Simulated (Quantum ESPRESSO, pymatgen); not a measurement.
**How much do settings move the PBE cell of LiTaO3?**

The experiment: a structure determination of LiTaO3 (doi:10.1107/S010876819600777X, 1997; from the Crystallography Open Database) gives coordinates of symmetry R3c and, in the standard setting, a = 5.1540 Å, c = 13.7830 Å, at 293 K. Of 1 other database entry left by a screen for date, conditions and known doubts (one for each paper, copies merged, outliers from papers on other subjects dropped), 1 agrees within 0.3 % on the edges; its volume differs by less than 0.1 %. The calculations give a static lattice, without the thermal and zero-point expansion that the measured cell holds, so a cell somewhat smaller than measured can be the better one. The base settings aren't converged: a higher cutoff moves the PBE volume by +0.5 %. Before PBE is judged against this, how far do numerical settings move its result?

Program: Quantum ESPRESSO 7.5. Level of theory: plane-wave DFT, scalar-relativistic, without spin-orbit coupling; levels PBE, program as each step says. Results are calculated unless marked as measured.

Most raw output is cut from this account.

## 1. Set-up

Symmetry: R3c, No. 161, trigonal system. Conventional cell: a = 5.154 Å, b = 5.154 Å, c = 13.783 Å, α = 90.00°, β = 90.00°, γ = 120.00°. Li has 6 O at 2.04 to 2.31 Å nearest. Nearest to Ta lie 6 O at 1.91 to 2.07 Å. O has 2 Ta at 1.91 to 2.07 Å and 2 Li at 2.04 to 2.31 Å nearest. Farther neighbours and most contacts between anions are not listed.

## 2. PBE, the base run (Quantum ESPRESSO, GBRV 1.5 ultrasoft)

The work starts with PBE at the base settings of this series. The cutoff is 544 eV.

Input file pw.in:

```
&control
  calculation = 'vc-relax'
  pseudo_dir = './'
  outdir = './tmp'
  disk_io = 'none'
  tstress = .true.
  tprnfor = .true.
  forc_conv_thr = 3.89e-04
  etot_conv_thr = 1.0e-4
  nstep = 60
/
&system
  ibrav = 0
  nat = 10
  ntyp = 3
  ecutwfc = 40
  ecutrho = 240
  occupations = 'smearing'
  smearing = 'fd'
  degauss = 0.00367
/
&electrons
  conv_thr = 5.0e-08
  mixing_beta = 0.4
  electron_maxstep = 120
/
&ions
/
&cell
  press_conv_thr = 0.15
/
ATOMIC_SPECIES
  Li 6.940 li_pbe_v1.4.uspp.F.UPF
  Ta 180.948 ta_pbe_v1.uspp.F.UPF
  O 15.999 o_pbe_v1.2.uspp.F.UPF
CELL_PARAMETERS angstrom
  2.57700000 1.48783164 4.59433333
  -2.57700000 1.48783164 4.59433333
  0.00000000 -2.97566329 4.59433333
ATOMIC_POSITIONS crystal
  Li 0.28080000 0.28080000 0.28080000
  Li 0.78080000 0.78080000 0.78080000
  Ta 0.00090000 0.00090000 0.00090000
  Ta 0.50090000 0.50090000 0.50090000
  O 0.11927000 0.36370000 0.72643000
  O 0.72643000 0.11927000 0.36370000
  O 0.36370000 0.72643000 0.11927000
  O 0.22643000 0.86370000 0.61927000
  O 0.86370000 0.61927000 0.22643000
  O 0.61927000 0.22643000 0.86370000
K_POINTS automatic
  6 6 6 0 0 0
```

Command:

```console
$ OMP_NUM_THREADS=1 mpirun -n 4 pw.x -nk 4 -in pw.in > pw.x.log
```

The job ended after 10 min (4 MPI ranks of Arm Neoverse N1, shared host; peak memory 0.72 GiB; 41 min of CPU time).

The steps of the relaxation:

```
step  energy less that of the first step (eV)  largest force (eV/Å)  volume (Å³)
   1                                   0.0000                0.3034       105.69
   2                                  -0.0374                0.1432       108.64
   3                                  -0.0428                0.0612       107.93
   4                                  -0.0434                0.0591       107.87
   5                                  -0.0438                0.0505       107.87
   6                                  -0.0442                0.0333       107.88
   7                                  -0.0444                0.0152       107.91
   8                                  -0.0444                0.0136       107.91
   9                                  -0.0445                0.0120       107.90
  10                                  -0.0445                0.0101       107.87
  11                                  -0.0445                0.0144       107.85
  12                                  -0.0446                0.0144       107.83
  13                                  -0.0446                0.0087       107.81
  14                                  -0.0446                0.0036       107.82
  15                                  -0.0446                0.0022       107.84
  16                                  -0.0548                0.0027       107.84
```

| conventional cell, symmetrised | before | after | change |
| --- | --- | --- | --- |
| a (Å) | 5.154 | 5.184 | +0.6 % |
| b (Å) | 5.154 | 5.184 | +0.6 % |
| c (Å) | 13.783 | 13.903 | +0.9 % |
| volume (Å³/atom) | 10.57 | 10.78 | +2.0 % |

The atoms that moved most (Å, as changes of fractional coordinates times the final cell):

```csv
atom,dx,dy,dz,length
Li1,0.000,0.000,0.018,0.018
Li2,0.000,0.000,0.018,0.018
Ta4,0.000,0.000,-0.016,0.016
Ta3,0.000,0.000,-0.016,0.016
O9,0.006,-0.002,-0.001,0.007
O5,-0.006,-0.002,-0.001,0.007
O10,-0.005,-0.005,-0.001,0.007
O6,0.005,-0.005,-0.001,0.007
```

The relaxed structure:

```cif
data_structure
_symmetry_space_group_name_H-M 'P 1'
_symmetry_Int_Tables_number 1
_cell_length_a 5.5167
_cell_length_b 5.5167
_cell_length_c 5.5167
_cell_angle_alpha 56.044
_cell_angle_beta 56.044
_cell_angle_gamma 56.044
_cell_volume 107.84
loop_
_atom_site_label
_atom_site_type_symbol
_atom_site_fract_x
_atom_site_fract_y
_atom_site_fract_z
_atom_site_occupancy
Li1 Li 0.28211 0.28211 0.28211 1
Li2 Li 0.78211 0.78211 0.78211 1
Ta3 Ta 0.99974 0.99974 0.99974 1
Ta4 Ta 0.49974 0.49974 0.49974 1
O5 O 0.11778 0.36468 0.72678 1
O6 O 0.72678 0.11778 0.36468 1
O7 O 0.36468 0.72678 0.11778 1
O8 O 0.22678 0.86468 0.61778 1
O9 O 0.86468 0.61778 0.22678 1
O10 O 0.61778 0.22678 0.86468 1
```

Quantum ESPRESSO ends a cell relaxation with one calculation on a basis chosen anew, whose energy isn't comparable with those of the walk. The program keeps the symmetry of the start, so no distortion to lower symmetry was tested.

Conventional cell: a = 5.1836 Å (+0.57 %), c = 13.9030 Å (+0.87 %); volume 10.784 Å³ an atom.

PBE: volume error +2.0 %.

## 3. PBE, k-mesh 3×3×3

This run takes the base input with another k-mesh, to see whether the cell has converged in Brillouin-zone sampling.

pw.in, as its differences from that of step 2:

```diff
@@ -51,2 +51,2 @@
 K_POINTS automatic
-  6 6 6 0 0 0
+  3 3 3 0 0 0
```

The job ended after 3.5 min (4 MPI ranks; peak memory 0.66 GiB).

Conventional cell: a = 5.1828 Å (+0.56 %), c = 13.9066 Å (+0.90 %); volume 10.783 Å³ an atom.

PBE, k-mesh 3×3×3: volume error +2.0 %, against +2.0 % for PBE; the edges move by 0.03 % at most.

## 4. PBE, cutoff 735 eV

This run takes the base input with another plane-wave cutoff, for wavefunctions and density alike. Stress converges more slowly with the basis than energy does, so cells feel a low cutoff first.

pw.in, as its differences from that of step 3:

```diff
@@ -15,4 +15,4 @@
   ntyp = 3
-  ecutwfc = 40
-  ecutrho = 240
+  ecutwfc = 54
+  ecutrho = 324
   occupations = 'smearing'
@@ -51,2 +51,2 @@
 K_POINTS automatic
-  3 3 3 0 0 0
+  6 6 6 0 0 0
```

Run time: 16 min. Hardware: 4 MPI ranks; peak memory 1 GiB.

Conventional cell: a = 5.1927 Å (+0.75 %), c = 13.9165 Å (+0.97 %); volume 10.833 Å³ an atom.

PBE, cutoff 735 eV: volume error +2.5 %, against +2.0 % for PBE; the edges move by 0.18 % at most.

## 5. PBE, k-mesh 4×4×4

pw.in, as its differences from that of step 4:

```diff
@@ -15,4 +15,4 @@
   ntyp = 3
-  ecutwfc = 54
-  ecutrho = 324
+  ecutwfc = 40
+  ecutrho = 240
   occupations = 'smearing'
@@ -51,2 +51,2 @@
 K_POINTS automatic
-  6 6 6 0 0 0
+  4 4 4 0 0 0
```

Wall time 5.7 min (4 MPI ranks); peak memory 0.69 GiB; 23 min of CPU time.

Conventional cell: a = 5.1835 Å (+0.57 %), c = 13.9032 Å (+0.87 %); volume 10.784 Å³ an atom.

PBE, k-mesh 4×4×4: volume error +2.0 %, against +2.0 % for PBE; the edges move by 0.00 % at most.

## 6. PBE, k-mesh 8×8×8

pw.in, as its differences from that of step 5:

```diff
@@ -51,2 +51,2 @@
 K_POINTS automatic
-  4 4 4 0 0 0
+  8 8 8 0 0 0
```

Wall time 20 min (4 MPI ranks); peak memory 0.79 GiB.

Conventional cell: a = 5.1836 Å (+0.57 %), c = 13.9030 Å (+0.87 %); volume 10.784 Å³ an atom.

PBE, k-mesh 8×8×8: volume error +2.0 %, against +2.0 % for PBE; the edges move by 0.00 % at most.

## 7. PBE, cutoff 160 eV

The next run changes the settings shown in the input.

pw.in, as its differences from that of step 6:

```diff
@@ -9,3 +9,3 @@
   etot_conv_thr = 1.0e-4
-  nstep = 60
+  nstep = 30
 /
@@ -15,4 +15,4 @@
   ntyp = 3
-  ecutwfc = 40
-  ecutrho = 240
+  ecutwfc = 11.8
+  ecutrho = 70.8
   occupations = 'smearing'
@@ -51,2 +51,2 @@
 K_POINTS automatic
-  8 8 8 0 0 0
+  6 6 6 0 0 0
```

Wall time 1.9 min (4 MPI ranks); peak memory 0.27 GiB.

The run finished. A setting was moved off its sound value on purpose, so it serves as a test and not as the result.

The fault put into the input: cutoff far too low (ecut = 160).

Cell at the end: a = 4.151 Å, c = 10.257 Å, against 5.184, 13.903 Å for PBE. The structure has also changed, to R-3c. The last line of defence is the pressure on a fresh basis, -934 GPa where zero was asked.

An incomplete basis adds a spurious (Pulay) stress, which drives the cell away from its true size. The cure is the recommended cutoff or more.

## 8. All runs together

| run | Δa (%) | Δc (%) | c/a | ΔV (%) | largest atom shift from the start (Å) | wall time |
| --- | --- | --- | --- | --- | --- | --- |
| PBE | +0.57 | +0.87 | 2.6821 | +2.0 | 0.018 | 10 min |
| PBE, k-mesh 3×3×3 | +0.56 | +0.90 | 2.6832 | +2.0 | 0.021 | 3.5 min |
| PBE, cutoff 735 eV | +0.75 | +0.97 | 2.6800 | +2.5 | 0.018 | 16 min |
| PBE, k-mesh 4×4×4 | +0.57 | +0.87 | 2.6822 | +2.0 | 0.019 | 5.7 min |
| PBE, k-mesh 8×8×8 | +0.57 | +0.87 | 2.6821 | +2.0 | 0.018 | 20 min |

The measured c/a is 2.6742. Shifts are changes of fractional coordinates times the final cell. Quantum ESPRESSO times are on 4 MPI ranks of Arm Neoverse N1, shared host.

## 9. What came out

```json
{
  "measured volume": "10.569 Å³ an atom",
  "PBE, base settings": "10.784 Å³ an atom (+2.0 %)",
  "range over the runs of the table": "+2.0 to +2.5 %"
}
```

In words: Among the runs of the table, settings move the PBE volume by 0.5 points at most (PBE, cutoff 735 eV) and single edges by 0.18 %, against a volume error of +2.0 % in the base run. A denser mesh and a higher cutoff move no edge by more than 0.18 %, so the base run isn't converged beyond that, and a plateau wasn't shown. Thermal and zero-point motion add to the measured volume, from a few tenths of a percent in stiff or open networks to a few percent in soft salts, soft metals and crystals of the lightest elements. A static lattice lacks it, so the fair target lies below the measured volume, by an amount that wasn't calculated. No run shown here has spin-orbit coupling, which can matter for elements this heavy. The series held 10 more runs that this account leaves out, of which 1 used unsound settings on purpose and 1 other didn't finish. Their results may lie outside the ranges given here.

[Logs are printed without paths, hosts, clocks, repeated set-up lines and the standing remarks that a program may print on its own settings, such as how far it seeks lower states.]

[Hosts, paths, dates, database ids (printed as entryN), source tags and the programs' standing remarks are cut or masked in the printed files.]

[Quantum ESPRESSO's closing line is left out.]
